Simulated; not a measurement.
# Be3N2 (P6_3/mmc): H_N, q = −1, part 2 of 2

One charge state (−1) of a hydrogen on a lattice site in Be3N2 (P6_3/mmc), run in a cell of 120 host atoms with 1 N taken out and 1 H put in.

Plane-wave PAW DFT, PBEsol; relaxation and single points of a defect supercell at fixed charge in a uniform background.

So far: Starting point; Relaxation, PBEsol.

## 2. Relaxation, PBEsol (continued)

Level of this step: plane-wave PAW DFT, PBEsol; relaxation of all atoms of a defect supercell at fixed charge in a uniform background.

Step by step:

```
step  energy less that of the first step (eV)  largest force component (eV/Å)
   1                                   0.0000                          2.3033
   2                                  -1.8205                          1.1154
   3                                  -2.7628                          0.4900
   4                                  -3.0276                          1.0123
   5                                  -3.3704                          0.9696
   6                                  -3.6020                          0.7144
   7                                  -3.7704                          0.2956
   8                                  -3.8462                          0.4659
   9                                  -3.9731                          0.3179
  10                                  -4.0128                          0.2568
  11                                  -4.0421                          0.2469
  12                                  -3.7304                          1.1019
  13                                  -4.0711                          0.1050
  14                                  -4.0730                          0.2358
  15                                  -4.0917                          0.0466
  16                                  -4.0933                          0.0397
  17                                  -4.0945                          0.0684
  18                                  -4.0967                          0.0339
  19                                  -4.0982                          0.0228
  20                                  -4.0992                          0.0169
```

Relaxation step 12 was tried and not accepted.

The atoms that moved most (Å, from the sites as typed, ahead of the random displacement, the mean shift of all atoms taken out):

```
 atom      dx      dy      dz  length
 H112  -0.659  -0.425   0.669   1.030
Be103   0.032   0.000   0.229   0.231
Be106  -0.044   0.000  -0.195   0.200
  Be6  -0.094  -0.144   0.030   0.175
 Be95   0.046   0.118  -0.053   0.137
Be101   0.127  -0.018  -0.013   0.129
 Be17  -0.004  -0.010   0.119   0.119
 Be70  -0.019   0.095  -0.047   0.108
```

The largest force component ends at 0.0169 eV/Å, within the tolerance of 0.02 eV/Å. The energy fell by 4.10 eV, counted from the randomly displaced start.

Neighbours of H112 at the end:

```
 atom  distance (Å)
  Be6         1.475
 Be94         1.522
 Be42         1.654
Be106         1.733
  N30         2.264
 N118         2.340
  N54         2.341
  N23         2.362
```

## 3. Single point

The relaxed structure is kept and the sampling changed to a 2×2×2 shifted mesh. This run also reports how far each state near the gap is spread, and the spin density at the nuclei.

The sampling is now a 2×2×2 shifted mesh.

The input, qm1_M1.point/input.yaml:

```yaml
crystal:
  checkpoint: "../qm1_M1.relax.run"
  host: checkpoint
total_charge: -1
basis:
  ecutwfc: 420
  xc_grid: 2
hamiltonian:
  xc: pbesol
kpoints:
  mp_grid: { grid: [2, 2, 2], shift: [0.5, 0.5, 0.5] }
magnetization:
  spin_polarized: true
  initial_magnetization: 1
  spin_locking: { lock_magnetization: hard }
scf:
  occupations: { method: fermi_dirac, width: 0.01 }
  max_iter: 100
output:
  forces: true
  eigenvalues: true
  charged_corrections:
    epsilon: [4.54, 4.54, 5.47]
    static_epsilon: [11.71, 11.71, 32.82]
    defect_position: [0.5, 0.5, 0.5]
  eigenstates: { localisation: true }
  populations: true
  efg: {}
checkpoint:
  read: "../qm1_M1.relax.run"
  write: "../qm1_M1.point.run"
  compress: false
  write_wavefunctions: false
  write_every: 100000
```

The run is started by

```bash
$ dft run input.yaml --threads 4 --pin off --max-ram 7536MiB --backend cpu --events-out ev --progress --plain --runs-dir out
```

Numbers of over 12 decimals in the logs are rounded to 6 here.

Log:

```text
[...]
crystal.checkpoint: the structure is that of <dir>, a `relax` run, at its step 20: its result, under pbesol at a charge of -1 e; 120 atoms read, 0 with a starting moment; crystal.structure_sha256 for this input is
[...]
Crystal: 120 atoms, lattice volume = 812.349 Å³
Basis set: ecut = 420 eV, 15933 PW (Γ), exchange–correlation on 144×144×144 points (8 copies of the dense FFT grid, shifted against one another)
Bands: 311, of which v1, the nominal top of the filled ones, is band 191 counted from 1 (190 counted from 0)
Symmetry: 1 space group operations
[...]
k-points: 4 of 8 (time reversal used)
[...]
Stability of the state it starts from, as read at its close in the collinear treatment: not read negative (Ritz values of 1 − χ₀K, real part plus size of imaginary part, from 1.2 to 1.4, by its mixing steps under no symmetry); [...]
Starting moments: Σ|m| = 1 μB on 120 of 120 sites; this step starts from the density that it was given
[...]
iter 1 solved again at ethr=7.72e-7 eV; its pass at ethr=3.10e-3 eV (dr2=2.94e-3 eV) is discarded
[...]
SCF iter   7: F=-24426.629533 eV  HF=-24426.629533 eV  |F-HF|=2.76e-10  |Δ(HF+E_count)|=  7.13e-10  Δρ=3.64e-7 (↑3.64e-7 ↓2.95e-7)  dr2=1.72e-9  dr2_m=3.71e-10  M=1.000 μB ∫|m|=1.064 μB  ethr=1.14e-11  ⟨swp⟩=3.0  Hψ=4624  notcnv=0
SCF 1 converged in 7 iterations: F = -24426.629533 eV  dr2 = 1.72e-9
[...]
SCF converged after 7 iterations
[...]
Magnetization: 1.0000 μB (191.0000 up, 190.0000 down)
Absolute magnetization: 1.0663 μB (∫|ρ↑−ρ↓|, with the PAW one-centre terms)
[...]
Per-site moments (μB) at R_I (Å): [(0.00013602, 0.686812), (7.738810897960325e-5, 0.687122), (0.000108584, 0.688657), [... 117 left out ...]
Free energy (F): -24426.629533 eV
[...]
Internal energy: -24426.629533 eV  (E = F + TS)
E sigma→0 (E₀):  -24426.629533 eV
Fermi energy:    11.254537 (↑ 11.286143, ↓ 10.563729) eV
[...]
--- Forces (eV/Å), atoms counted from 1 ---
  atom   1  Be     0.00764234     0.00061907    -0.00580110
  atom   2  Be    -0.00025330     0.00579167    -0.00640893
  [... 3 atoms left out ...]
  atom   6  Be    -0.01972502     0.04470744     0.01421803
  [... 17 atoms left out ...]
  atom  24  N     -0.06472355     0.00217329     0.01625506
  [... 17 atoms left out ...]
  atom  42  Be    -0.00091464     0.03307863    -0.02612291
  [... 27 atoms left out ...]
  atom  70  Be    -0.00434210     0.02938378     0.00055123
  [... 23 atoms left out ...]
  atom  94  Be     0.01776081    -0.06416742     0.01957224
  atom  95  Be    -0.01718332    -0.04070131     0.04189821
  [... 5 atoms left out ...]
  atom 101  Be     0.00127492    -0.01368020    -0.01508970
  [... 1 atom left out ...]
  atom 103  Be    -0.02992208    -0.01698936     0.01445355
  [... 2 atoms left out ...]
  atom 106  Be     0.03741675     0.00594804    -0.04494893
  [... 5 atoms left out ...]
  atom 112  H     -0.00920702     0.02087741    -0.01989490
  [... 8 atoms left out ...]
  max |Σ_I F_I| component: 7.72e-5 eV/Å
--- PAW observables at the nuclei: V_zz in 10²¹ V/m², potentials from the cell's mean, atoms counted from 1 ---
  [... 10 lines on atoms farther from the defect left out ...]
  atom   6  Be V_zz =    -0.371961   η = 0.9219   by run symmetry: allowed
            electrostatic potential = -243.893451 V   contact ρ = 235.728548 e/Å³   contact ρ_s (e/Å³): all electrons +0.057264, valence +0.066320
  [... 34 lines on atoms farther from the defect left out ...]
  atom  24  N  V_zz =    -1.558775   η = 0.5495   by run symmetry: allowed
[...]
atom  42  Be V_zz =    -0.321084   η = 0.6216   by run symmetry: allowed
[...]
atom  70  Be V_zz =    +0.377083   η = 0.5834   by run symmetry: allowed
[...]
atom  94  Be V_zz =    -0.322679   η = 0.5617   by run symmetry: allowed
[...]
atom  95  Be V_zz =    -0.371601   η = 0.5121   by run symmetry: allowed
[...]
atom 101  Be V_zz =    -0.494246   η = 0.9204   by run symmetry: allowed
[...]
atom 103  Be V_zz =    +0.430451   η = 0.0750   by run symmetry: allowed
[...]
atom 106  Be V_zz =    +0.851431   η = 0.0748   by run symmetry: allowed
[...]
atom 112  H  V_zz =    +1.107881   η = 0.7891   by run symmetry: allowed
[...]
F Makov-Payne    = n/a  (the rows are of the electrons' constant alone; dft place-levels tells what screens the charge)
[...]
--- Band table (eV; the first three rows and the last of 8) ---
[...]
[... further k-points left out ...]
--- Löwdin populations: 120 sites ---
  site symbol       q [e]    m [muB]
     0     Be      0.5222     0.0002
     1     Be      0.5218     0.0001
  [... 3 atoms left out ...]
     5     Be      0.5326     0.0154
  [... 17 atoms left out ...]
    23      N      6.7670     0.0085
  [... 17 atoms left out ...]
    41     Be      0.6200     0.0840
  [... 27 atoms left out ...]
    69     Be      0.7492     0.0219
  [... 23 atoms left out ...]
    93     Be      0.5520     0.0363
    94     Be      0.6914     0.0696
  [... 5 atoms left out ...]
   100     Be      0.7600     0.0161
  [... 1 atom left out ...]
   102     Be      0.6021     0.0194
  [... 2 atoms left out ...]
   105     Be      0.5334     0.0224
  [... 5 atoms left out ...]
   111      H      1.6220    -0.0051
  [... 8 atoms left out ...]
  spilling = 0.052198 (of n_electrons = 381.000000)
```

Wall time 3.8 min (4 threads of Arm Neoverse V2, shared host); peak memory 5.2 GiB; 15 min of CPU time.

Reading the cycles: dr2 is the Hartree energy of the density residual (eV), the measure of convergence; HF is the Harris–Foulkes estimate of the energy, which meets the free energy F at convergence.

Under PBEsol at a 2×2×2 shifted mesh the largest force component on this structure is 0.06 eV/Å.

From eigenstates.tsv, first k-point; energies on the run's zero. The participation number counts the atoms that a state is spread over, of 120; bands count from 0.

```
spin  band  energy (eV)  occupation  participation  largest share on  share
down   184        7.183        1.00           48.7               N57   0.05
down   185        7.226        1.00           60.9               N87   0.04
down   186        7.229        1.00           59.5              N116   0.03
down   187        7.274        1.00           58.7               N57   0.04
down   188        7.522        1.00           62.6               N57   0.03
down   189        9.646        1.00           13.3             Be101   0.15
down   190       11.476        0.00           29.5              Be42   0.08
down   191       11.851        0.00           30.0              H112   0.07
down   192       12.186        0.00           87.0              Be43   0.02
down   193       12.201        0.00          104.9              Be73   0.02
down   194       12.568        0.00           78.4              Be44   0.03
  up   185        7.219        1.00           59.8               N87   0.04
  up   186        7.224        1.00           57.9               N86   0.04
  up   187        7.263        1.00           59.2               N57   0.04
  up   188        7.513        1.00           62.4               N57   0.03
  up   189        9.484        1.00           13.9             Be101   0.14
  up   190       10.925        1.00           22.3              Be42   0.10
  up   191       11.727        0.00           27.2              H112   0.07
  up   192       12.154        0.00           98.2              Be70   0.02
  up   193       12.181        0.00           86.5              Be14   0.02
  up   194       12.464        0.00           78.7              Be44   0.03
  up   195       12.760        0.00           91.8              Be48   0.02
```

Under PBEsol at the first k-point of a 2×2×2 shifted mesh, the highest filled state is spin up, spread over 22 of 120 atoms, and the lowest empty one, 0.55 eV above it, is spin down, spread over 29 of 120 atoms.

Valence electrons by atom (Löwdin), nearest atoms first, with the excess over far atoms of the same element, which can also hold differences between inequivalent host sites (the log counts sites from 0):

```
 atom  distance from the centre (Å)  electrons  excess
 H112                          1.03      1.622       -
 Be70                          1.77      0.749   0.228
Be101                          1.80      0.760   0.239
 Be42                          1.81      0.620   0.099
 Be95                          1.88      0.691   0.170
 Be94                          1.88      0.552   0.031
  Be6                          1.95      0.533   0.012
Be103                          2.20      0.602   0.081
```

The atoms' spheres hold 0.30 of the 1 μB, none over 0.04 μB.

Isotropic hyperfine couplings from the contact spin densities (Fermi contact term with core polarisation, no dipolar part), the largest:

```
atom  isotope  distance from the centre (Å)  contact spin density (e/Å³)  A (MHz)
Be42      9Be                          1.81                        0.267    -24.8
H112       1H                          1.03                      -0.0274    -18.1
Be95      9Be                          1.88                        0.169    -15.8
 N23      14N                          2.92                        0.199      9.5
N114      14N                          2.93                        0.197      9.4
Be94      9Be                          1.88                       0.0949     -8.8
N113      14N                          2.83                        0.184      8.8
N119      14N                          2.88                        0.183      8.8
 N24      14N                          2.81                        0.167      8.0
 N57      14N                          2.93                        0.160      7.6
```

From the caveats of place-levels on the PBEsol run of this state at a 2×2×2 shifted mesh, each cut to its opening words:

- charge −1 (1 μB): its displacements don't fall off away from the defect: farther atoms stand 0.016 Å off the host's places

## 4. Outcome

* charge: −1
* total moment: 1.00 μB, locked in the input
* energy gained in the first finished relaxation of this state as set up: 4.10 eV, from the randomly displaced start
* largest displacement from the ideal sites: 1.03 Å
* neighbours of H112: Be 1.47, Be 1.52, Be 1.65, Be 1.73, N 2.26, N 2.34, N 2.34, N 2.36 Å
* move of H112 off its site: 1.03 Å
* highest filled state at the first k-point: spin up, spread over 22 of 120 atoms
* lowest empty state at the first k-point: 0.55 eV above it, spin down, spread over 29 of 120 atoms
* largest contact hyperfine coupling: -25 MHz (9Be, Be42)

In words: At charge −1 the cell relaxes by 4.10 eV from its start (a figure that depends in part on that start) in its first finished relaxation; after the last one (PBEsol) atoms stand up to 1.03 Å from the ideal sites; at the first k-point the highest filled state is spread over 22 of 120 atoms and the lowest empty one lies 0.55 eV above it. place-levels (PBEsol) holds charge −1 at 1 μB, and puts (0/−1) at 3.61 eV above the valence top, with a gap of 3.25 eV. The energy fell by 4.099 eV from the randomly displaced start; against the sites as typed, H112 ends farthest off, by 1.03 Å, once the mean shift is taken out. H112 ends 1.03 Å from where it was put, so the defect's name tells the start alone. Against a neutral run at the same places, place-levels reads the difference in charge as narrow (1.42 Å where it is widest against the cell, wide from 1.47 Å); the carrier so read can be that of either run. What this leaves open: PBEsol makes the gap too small and tends to spread out bound carriers.

[Logs are printed without paths, hosts, clocks, repeated set-up lines and the standing remarks that a program may print on its own settings, such as how far it seeks lower states.]

[Hosts, paths, dates, database ids (printed as entryN), source tags and the programs' standing remarks are cut or masked in the printed files.]

[A defect's name tells the site on which it was built; relaxed atoms can leave that site.]

[For some hosts the program warned that the k-mesh of the response run may be too coarse for force constants and the static dielectric constant; such warnings are not shown here.]
